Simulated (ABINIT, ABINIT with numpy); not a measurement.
Computed results, one entry a study.

```json
{"subject": "C (Diamond): electron–phonon self-energy of the band edges in ABINIT", "lattice_ang": [[-1.7834, 0.0, 1.7834], [0.0, 1.7834, 1.7834], [-1.7834, 1.7834, 0.0]], "atoms": [["C", 0.5, 0.5, 0.5], ["C", 0.25, 0.25, 0.25]], "method": "DFT PBE, scalar-relativistic, plane waves, PseudoDojo norm-conserving pseudopotentials", "program": "ABINIT 10.8.3 and ABINIT with numpy post-processing", "settings_of_one_run": "cutoff 41 Ha, 32×32×32 k-mesh, fixed occupations, 4×4×4 q-mesh, fine mesh 32×32×32, 14 bands, sternheimer 1, zcut 0.01 eV, froehlich correction on", "cost": "12 runs, 27 min in all on 4 MPI ranks of Intel Xeon at 2.80GHz (Skylake/Cascade Lake), shared host (the runs of this entry)", "notes": "The program’s warnings: nkpt*nsppol (897) is not a multiple of nproc spkpt (4)\n. Thermal expansion and anharmonic terms are left out, and cutoffs and meshes are modest.", "results": {"kohn_sham_gap": "4.19 eV", "zero_point_shift_of_the_gap_4x4x4_wavevectors": "-486 meV on the mass shell, -242 meV linearised", "zero_point_shift_of_the_gap_8x8x8_wavevectors": "-330 meV on the mass shell, -284 meV linearised", "zero_point_shift_of_the_gap_16x16x16_wavevectors": "-329 meV on the mass shell, -297 meV linearised", "zero_point_shift_of_the_gap_24x24x24_wavevectors": "-329 meV on the mass shell, -299 meV linearised", "zero_point_shift_of_the_gap_32x32x32_wavevectors": "-329 meV on the mass shell, -300 meV linearised", "shift_at_300_k_densest_mesh": "-337 meV"}}
```

[Launcher and loader lines and one remark on files are left out of these logs.]

[Logs are printed without paths, hosts, clocks, repeated set-up lines and the standing remarks that a program may print on its own settings, such as how far it seeks lower states.]

[Hosts, paths, dates, database ids (printed as entryN), source tags and the programs' standing remarks are cut or masked in the printed files.]
